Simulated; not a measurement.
# Monolayer LaGeI: surface electronic structure, part 3 of 5

Aim: the bands that angle-resolved photoemission would see on monolayer LaGeI, and the vacuum level.

DFT, PBEsol+U, plane-wave PAW, default files, scalar-relativistic (the session's first sound run).

So far, work function, upper face (eV): step 3 (relaxing the atoms) 4.21.

## Step 4: Bands by layer (continued)

Shapes are the site's partial DOS without matrix elements, which overweights lines from ligand s bands. Intensity against emission energy less the core level's binding energy, zero at the Fermi level; read off at these points; values in % of the unpolarised maximum:

| emission energy less the core level's binding energy (eV) | Ge K-beta valence | Ge K-beta valence, E along x | Ge K-beta valence, E along y | Ge K-beta valence, E along z | Ge L3-N1 |
| --- | --- | --- | --- | --- | --- |
| -26.0 | 0.759 | 0.782 | 0.782 | 0.712 | 0.505 |
| -25.0 | 0.916 | 0.957 | 0.957 | 0.833 | 0.656 |
| -24.0 | 1.04 | 1.09 | 1.09 | 0.958 | 0.736 |
| -23.0 | 1.16 | 1.19 | 1.19 | 1.10 | 0.756 |
| -22.0 | 1.37 | 1.39 | 1.39 | 1.32 | 0.866 |
| -21.0 | 1.75 | 1.77 | 1.77 | 1.70 | 1.07 |
| -20.0 | 2.47 | 2.49 | 2.49 | 2.41 | 1.45 |
| -19.0 | 3.94 | 3.97 | 3.97 | 3.88 | 2.31 |
| -18.0 | 6.63 | 6.64 | 6.64 | 6.60 | 4.71 |
| -17.0 | 7.96 | 7.92 | 7.92 | 8.03 | 5.92 |
| -16.0 | 5.91 | 5.96 | 5.96 | 5.81 | 4.08 |
| -15.0 | 4.40 | 4.60 | 4.60 | 3.98 | 4.14 |
| -14.0 | 4.19 | 4.58 | 4.58 | 3.40 | 5.79 |
| -13.0 | 4.89 | 5.64 | 5.64 | 3.37 | 9.91 |
| -12.0 | 6.75 | 8.30 | 8.30 | 3.62 | 22.9 |
| -11.0 | 10.7 | 14.0 | 14.0 | 4.24 | 65.6 |
| -10.0 | 16.0 | 21.3 | 21.3 | 5.19 | 99.9 |
| -9.0 | 19.9 | 26.5 | 26.5 | 6.62 | 78.3 |
| -8.0 | 23.9 | 31.3 | 31.3 | 9.09 | 74.5 |
| -7.0 | 26.4 | 32.8 | 32.8 | 13.7 | 54.9 |
| -6.0 | 32.9 | 37.5 | 37.5 | 23.6 | 36.6 |
| -5.0 | 53.1 | 56.9 | 56.9 | 45.3 | 24.9 |
| -4.0 | 82.0 | 84.2 | 84.2 | 77.5 | 18.6 |
| -3.6 | 89.7 | 87.9 | 87.9 | 93.2 | 16.7 |
| -3.0 | 96.4 | 80.6 | 80.6 | 128 | 14.2 |
| -2.4 | 99.9 | 65.9 | 65.9 | 168 | 14.8 |
| -2.0 | 98.5 | 58.2 | 58.2 | 179 | 18.8 |
| -1.0 | 76.7 | 48.1 | 48.1 | 133 | 29.0 |
| 0.0 | 43.4 | 31.4 | 31.4 | 65.8 | 13.6 |
| 1.0 | 21.0 | 15.6 | 15.6 | 30.9 | 4.02 |

Sums over each group's atoms; left-over states aren't shared out by site. Site centres, by row:

| group | element | shell | occupied states | centre of occupied part (eV) | centre up to the window's top (eV) |
| --- | --- | --- | --- | --- | --- |
| layer 1 | I | 5s | 1.875 | -13.24 | -13.01 |
| layer 1 | I | 5p | 5.177 | -3.633 | -3.337 |
| layer 2 | La | 6s | 0.4287 | -7.201 | -4.974 |
| layer 2 | La | 5p | 5.707 | -17.17 | -17.17 |
| layer 2 | La | 5d | 2.295 | -3.421 | -0.1978 |
| layer 2 | La | 4f | 0.07655 | -3.219 | 0.9699 |
| layer 3 | Ge | 4s | 2.775 | -8.044 | -6.708 |
| layer 3 | Ge | 4p | 5.461 | -4.067 | -3.035 |
| layer 3 | Ge | 3d | 19.99 | -24.44 | -24.44 |
| other layers | La | 6s | 0.4287 | -7.201 | -4.974 |
| other layers | La | 5p | 5.707 | -17.17 | -17.17 |
| other layers | La | 5d | 2.295 | -3.421 | -0.1978 |
| other layers | La | 4f | 0.07655 | -3.219 | 0.9699 |
| other layers | I | 5s | 1.875 | -13.24 | -13.01 |
| other layers | I | 5p | 5.177 | -3.633 | -3.337 |

Broadened DOS, unweighted empty DOS against E, zero at the Fermi level; read off at these points:

E (eV), broadened DOS, unweighted empty DOS (states/eV/cell) and a bar:
```
    -0.93       0.00 
    -0.82       0.00 
    -0.62       0.02 
    -0.53       0.04 
    -0.33       0.21 #
    -0.23       0.39 ##
    -0.03       0.91 #####
     0.07       1.20 ######
     0.17       1.45 ########
     0.38       1.73 #########
     0.47       1.79 ##########
     0.68       2.06 ###########
     0.78       2.35 ############
     0.97       3.13 #################
     1.07       3.47 ##################
     1.18       3.70 ####################
     1.38       3.84 ####################
     1.48       3.87 #####################
     1.68       4.17 ######################
     1.77       4.47 ########################
     1.98       5.25 ############################
     2.08       5.65 ##############################
```

The spectra weight each projected shell by its atomic cross section (Dirac–Hartree–Slater) and angular factor, for linear light with the analyser at 30° from the polarisation. Broadening, on top of any smearing of the DOS itself: a Gaussian of 0.6 eV and a Lorentzian of 0.2 eV plus 0.05 times the binding energy (full widths), Fermi edge at 300 K. Each atom is damped by exp[−depth/(λ cos θ)], θ = 30° from the normal, λ from the universal curve. Curves are cut 10 eV under the photon energy, above any shell that the free atom's threshold puts out of reach, or at the lower edge of the window: 11.2 eV at 21.2 eV, 26.6 eV at 40.8 eV, 26.6 eV at 1486.7 eV, 26.6 eV at 5950 eV and 26.6 eV at 9251.7 eV. A star in tables and legends marks shells that hold the states left over by the projection (0.2 % of the filled ones), a stand-in for orbitals that the files don't project on. Dipole terms alone, which is rough above 3 keV; no background, satellites or final-state effects.

Share of each shell in the spectrum's area (%), by photon energy:

| shell | 21.2 eV | 40.8 eV | 1486.7 eV | 5950 eV | 9251.7 eV |
| --- | --- | --- | --- | --- | --- |
| I 5s | 0.0 | 1.9 | 6.0 | 14.8 | 18.8 |
| I 5p | 60.1 | 18.4 | 12.1 | 19.3 | 18.6 |
| La 5p | 0.0 | 45.3 | 26.7 | 47.5 | 47.9 |
| La 5d | 29.1 | 14.7 | 4.0 | 2.2 | 1.5 |
| Ge 4s | 0.0 | 1.5 | 3.4 | 6.7 | 7.7 |
| Ge 4p | 10.6 | 1.8 | 2.8 | 2.0 | 1.5 |
| Ge 3d | 0.0 | 15.4 | 44.6 | 6.7 | 3.2 |

Cross sections used, in Mb an electron:

| shell | 21.2 eV | 40.8 eV | 1486.7 eV | 5950 eV | 9251.7 eV |
| --- | --- | --- | --- | --- | --- |
| I 5s | - | 0.050 | 9.6e-4 | 7.1e-5 | 2.8e-5 |
| I 5p | 1.9 | 0.19 | 7.5e-4 | 3.8e-5 | 1.2e-5 |
| La 5p | - | 0.55 | 0.0016 | 8.5e-5 | 2.8e-5 |
| La 5d | 3.4 | 0.48 | 6.5e-4 | 1.2e-5 | 2.6e-6 |
| Ge 4s | 0.0022 | 0.078 | 7.4e-4 | 4.3e-5 | 1.6e-5 |
| Ge 4p | 0.73 | 0.064 | 3.6e-4 | 8.9e-6 | 2.3e-6 |
| Ge 3d | - | 0.17 | 0.0019 | 1.0e-5 | 1.7e-6 |

Regions along c: top from 13.2 to 19.7 Å, middle from 10.2 to 13.2 Å.

States with weight above 0.08 nearest the zero at K of the zone, within the window kept, -7.9 to 3.0 eV (levels that the program groups as degenerate share a row):

| E (eV) | weight, total | weight, top | weight, middle |
| --- | --- | --- | --- |
| -4.73 | 1.00 | 0.16 | 0.68 |
| -4.09 | 2.00 | 0.97 | 0.05 |
| -3.82 | 1.00 | 0.49 | 0.02 |
| -3.56 | 2.00 | 0.96 | 0.07 |
| -3.47 | 1.00 | 0.37 | 0.25 |
| -1.87 | 2.00 | 0.36 | 1.28 |
| 0.86 | 2.00 | 0.50 | 1.00 |
| 1.39 | 1.00 | 0.28 | 0.43 |
| 2.31 | 2.00 | 0.61 | 0.78 |
| 2.40 | 1.00 | 0.39 | 0.23 |

States with weight above 0.08 nearest the zero at Γ of the zone, within the window kept, -7.9 to 3.0 eV (levels that the program groups as degenerate share a row):

| E (eV) | weight, total | weight, top | weight, middle |
| --- | --- | --- | --- |
| -2.97 | 2.00 | 0.96 | 0.07 |
| -2.44 | 2.00 | 0.48 | 1.04 |
| -2.22 | 1.00 | 0.23 | 0.53 |
| -0.31 | 1.00 | 0.32 | 0.37 |
| -0.24 | 2.00 | 0.28 | 1.45 |
| 1.07 | 2.00 | 0.73 | 0.53 |
| 1.79 | 1.00 | 0.33 | 0.34 |
| 2.00 | 1.00 | 0.41 | 0.19 |
| 2.06 | 2.00 | 0.73 | 0.54 |
| 2.93 | 1.00 | 0.36 | 0.24 |

States with weight above 0.08 nearest the zero at M of the zone, within the window kept, -7.9 to 3.0 eV (levels that the program groups as degenerate share a row):

| E (eV) | weight, total | weight, top | weight, middle |
| --- | --- | --- | --- |
| -3.22 | 1.00 | 0.49 | 0.02 |
| -2.97 | 1.00 | 0.40 | 0.21 |
| -2.11 | 1.00 | 0.14 | 0.72 |
| -1.58 | 1.00 | 0.27 | 0.45 |
| -1.46 | 1.00 | 0.15 | 0.70 |
| 1.19 | 1.00 | 0.34 | 0.32 |
| 2.00 | 1.00 | 0.38 | 0.24 |
| 2.40 | 1.00 | 0.28 | 0.45 |
| 2.66 | 1.00 | 0.31 | 0.37 |
| 2.86 | 1.00 | 0.31 | 0.39 |

The largest force component on a free atom is 0.103 eV/Å. The relaxation held a dispersion term that this run leaves out, so the two needn't agree; the term doesn't enter the levels. At the Fermi level the DOS is 1.97 states/eV a cell, and on the broadened curves La 5d holds 59 % of the total there.

## Step 5: With spin–orbit coupling

This step: DFT, PBEsol+U, plane-wave PAW, default files, with spin-orbit coupling.

Spin–orbit coupling splits and shifts levels of heavy atoms, so the bands are solved again with spinors.

Input file input.yaml:

```yaml
crystal:
  lattice:
    - [4.4055501738, 0.0, 0.0]
    - [-2.2027750869, 3.8153183682, 0.0]
    - [0.0, 0.0, 23.3359135679]
  atoms:
    - { symbol: I, position: [0.3333333333, 0.6666666667, 0.6737205424] }
    - { symbol: La, position: [0.0, 0.0, 0.5860321142] }
    - { symbol: Ge, position: [0.6666666667, 0.3333333333, 0.5044967765] }
    - { symbol: Ge, position: [0.3333333333, 0.6666666667, 0.4955032235] }
    - { symbol: La, position: [0.0, 0.0, 0.4139678858] }
    - { symbol: I, position: [0.6666666667, 0.3333333333, 0.3262794576] }
kpoints:
  mp_grid: { grid: [12, 12, 1] }
  band_path:
    path:
      - [0.3333333333333, 0.3333333333333, 0.0]
      - [0.0, 0.0, 0.0]
      - [0.5, 0.0, 0.0]
      - [0.3333333333333, 0.3333333333333, 0.0]
    npoints: 20
scf:
  occupations: { method: fermi_dirac, width: 0.05 }
  n_extra_bands: 24
hamiltonian:
  xc: pbesol
  pseudopotentials: { kind: paw_fr }
  hubbard: [{ species: La, l: f, u_eff: 6 }]
output:
  forces: true
  write_potential: true
  volumetric_format: []
  fatbands: true
magnetization:
  noncollinear: true
  spin_orbit: true
```

On the command line:

```console
> dft run input.yaml --threads 4 --pin off --max-ram 12288MiB --backend cpu --events-out ev --progress --plain --runs-dir out
```

Numbers of over 12 decimals in the logs are rounded to 6 here.

The log of the run:

```text
[...]
non-collinear run that drives no moment, with spin-orbit: no starting moment large enough to seed its density (crystal.atoms[].spin), no starting occupations that ask for one, no magnetisation constraint and no magnetic field, so the semilocal B_xc is pinned to zero
Crystal: 6 atoms, lattice volume = 392.243 Å³
Basis set: ecut = 420 eV, 7727 PW (Γ), exchange–correlation on 60×60×320 points (8 copies of the dense FFT grid, shifted against one another)
Bands: 108, of which v1, the nominal top of the filled ones, is band 84 counted from 1 (83 counted from 0)
Symmetry: 12 space group operations + 12 with time reversal
[...]
k-points: 19 of 144
Projection manifold: j_resolved (fully-relativistic pseudo-atomic orbitals)
[...]
SCF iter   1: F=—  HF=-35718.075177 eV  |F-HF|=—  |Δ(HF+E_count)|=         —  Δρ=1.53e-2  dr2=6.56e0  dr2_m=0.00e0 (ungated)  ethr=3.10e-3  |M|=0.00e0 ∫|m|=0.00e0 μB  |m|>n=0.0e0 m-floor=0.0e0 τ_xc=0.0e0  β_m=0.30  ⟨swp⟩=8.2  Hψ=10086  notcnv=0  defer=124
[...]
SCF iter  10: F=-35716.892122 eV  HF=-35716.892122 eV  |F-HF|=4.02e-8  |Δ(HF+E_count)|=   7.89e-8  Δρ=2.30e-6  dr2=5.64e-8  dr2_m=0.00e0 (ungated)  ethr=1.19e-10  |M|=0.00e0 ∫|m|=0.00e0 μB  |m|>n=0.0e0 m-floor=0.0e0 τ_xc=0.0e0  ⟨swp⟩=34.6  Hψ=21506  notcnv=0
SCF 1 converged in 10 iterations: F = -35716.892122 eV  dr2 = 5.64e-8
[...]
SCF converged after 10 iterations
Magnetization: |M| = 0.0000 μB,  M = (+0.0000, +0.0000, +0.0000) μB
Absolute magnetization: 0.0000 μB (∫|m|)
  site 0: m = (+0.0000, +0.0000, +0.0000) μB, |m| = 0.0000 μB  (R = 1.35 Å)
  site 1: m = (+0.0000, +0.0000, +0.0000) μB, |m| = 0.0000 μB  (R = 1.31 Å)
  site 2: m = (+0.0000, +0.0000, +0.0000) μB, |m| = 0.0000 μB  (R = 1.05 Å)
  site 3: m = (+0.0000, +0.0000, +0.0000) μB, |m| = 0.0000 μB  (R = 1.05 Å)
  site 4: m = (+0.0000, +0.0000, +0.0000) μB, |m| = 0.0000 μB  (R = 1.31 Å)
  site 5: m = (+0.0000, +0.0000, +0.0000) μB, |m| = 0.0000 μB  (R = 1.35 Å)
Free energy (F): -35716.892122 eV
[...]
Internal energy: -35716.874735 eV  (E = F + TS)
E sigma→0 (E₀):  -35716.883428 eV
Entropy (-TS):   -0.017387 eV (-2.898 meV/atom)
Fermi energy:    2.489697 eV
[...]
--- Hubbard shell moments (per corrected site; Tr N, ν in electrons; μ in μ_B) ---
  shell 0: Tr N=0.0677  μ_S=(+0.0000, +0.0000, +0.0000)  μ_L=(-0.0000, +0.0000, +0.0000)  μ=(-0.0000, +0.0000, +0.0000)  ν=0.0006 along (+0.000, -0.000, +1.000)
  shell 1: Tr N=0.0677  μ_S=(+0.0000, +0.0000, +0.0000)  μ_L=(+0.0000, +0.0000, -0.0000)  μ=(+0.0000, +0.0000, -0.0000)  ν=0.0006 along (-0.000, +0.000, +1.000)
--- Forces (eV/Å), atoms counted from 1 ---
  atom   1  I      0.00000000    -0.00000000     0.11292148
  atom   2  La     0.00000000     0.00000000     0.04639906
  atom   3  Ge    -0.00000000     0.00000000     0.00541062
  atom   4  Ge    -0.00000000     0.00000000    -0.00541062
  atom   5  La     0.00000000     0.00000000    -0.04639906
  atom   6  I      0.00000000     0.00000000    -0.11292148
  max |Σ_I F_I| component: 3.59e-17 eV/Å
--- Band table (eV; the first three rows and the last of 19) ---
  k-point 0: bands = [... 80 lower, 0.3265, 0.3265, 2.1808, 2.1808, 2.1886, 2.1886, 2.3167, 2.3167, ... 20 higher]
  k-point 1: bands = [... 80 lower, 0.7850, 0.7850, 2.0102, 2.0102, 2.4551, 2.4551, 2.5396, 2.5396, ... 20 higher]
  k-point 2: bands = [... 80 lower, 1.2148, 1.2148, 2.0175, 2.0175, 2.6279, 2.6279, 2.9636, 2.9636, ... 20 higher]
  k-point 18: bands = [... 80 lower, 0.6526, 0.6526, 3.2906, 3.2906, 3.4072, 3.4072, 3.8837, 3.8837, ... 20 higher]
Occupation matrices written to <dir>
```

Wall time 4.6 min (4 threads of AMD EPYC 9R14 (Zen 4), shared host); peak memory 6.8 GiB; 18 min of CPU time.

This step gave:

| Item | Value |
| --- | --- |
| free energy | -35716.8921 eV |
| energy at zero smearing | -35716.8834 eV |
| smearing term TS | 0.01739 eV |
| Fermi energy | 2.490 eV |
| work function, upper face | 4.185 eV |
| work function, lower face | 4.185 eV |

Electronic bands along the path, in eV, zero at the Fermi level; # counts the bands kept:

| point | #17 | #18 | #19 | #20 | #21 | #22 | #23 | #24 |
| --- | --- | --- | --- | --- | --- | --- | --- | --- |
| K | 0.80 | 0.80 | 0.92 | 0.92 | 1.39 | 1.39 | 2.28 | 2.28 |
| halfway | -0.42 | -0.42 | -0.09 | -0.09 | 1.11 | 1.11 | 1.77 | 1.77 |
| Γ | -0.31 | -0.31 | -0.30 | -0.30 | -0.17 | -0.17 | 1.06 | 1.06 |
| halfway | -0.75 | -0.75 | 0.48 | 0.48 | 1.07 | 1.07 | 1.50 | 1.50 |
| M | -1.46 | -1.46 | 1.18 | 1.18 | 2.00 | 2.00 | 2.39 | 2.39 |
| halfway | -0.53 | -0.53 | 1.49 | 1.49 | 1.66 | 1.66 | 2.20 | 2.20 |
| K | 0.80 | 0.80 | 0.92 | 0.92 | 1.39 | 1.39 | 2.28 | 2.28 |

Side by side:

| quantity | this run | base run | difference |
| --- | --- | --- | --- |
| work function, upper face (eV) | 4.185 | 4.2108 | -0.0258 |
| work function, lower face (eV) | 4.185 | 4.2108 | -0.0258 |

Of the bands kept, 6 cross the Fermi level on this path (spinor bands, one electron each).

[end of part 3 of 5]

[Logs are printed without paths, hosts, clocks, repeated set-up lines and the standing remarks that a program may print on its own settings, such as how far it seeks lower states.]

[Hosts, paths, dates, database ids (printed as entryN), source tags and the programs' standing remarks are cut or masked in the printed files.]

[Maps of the electrostatic potential energy from the program leave out the sawtooth potential of an applied field or a dipole correction, so their vacuum need not be flat; work functions include it.]
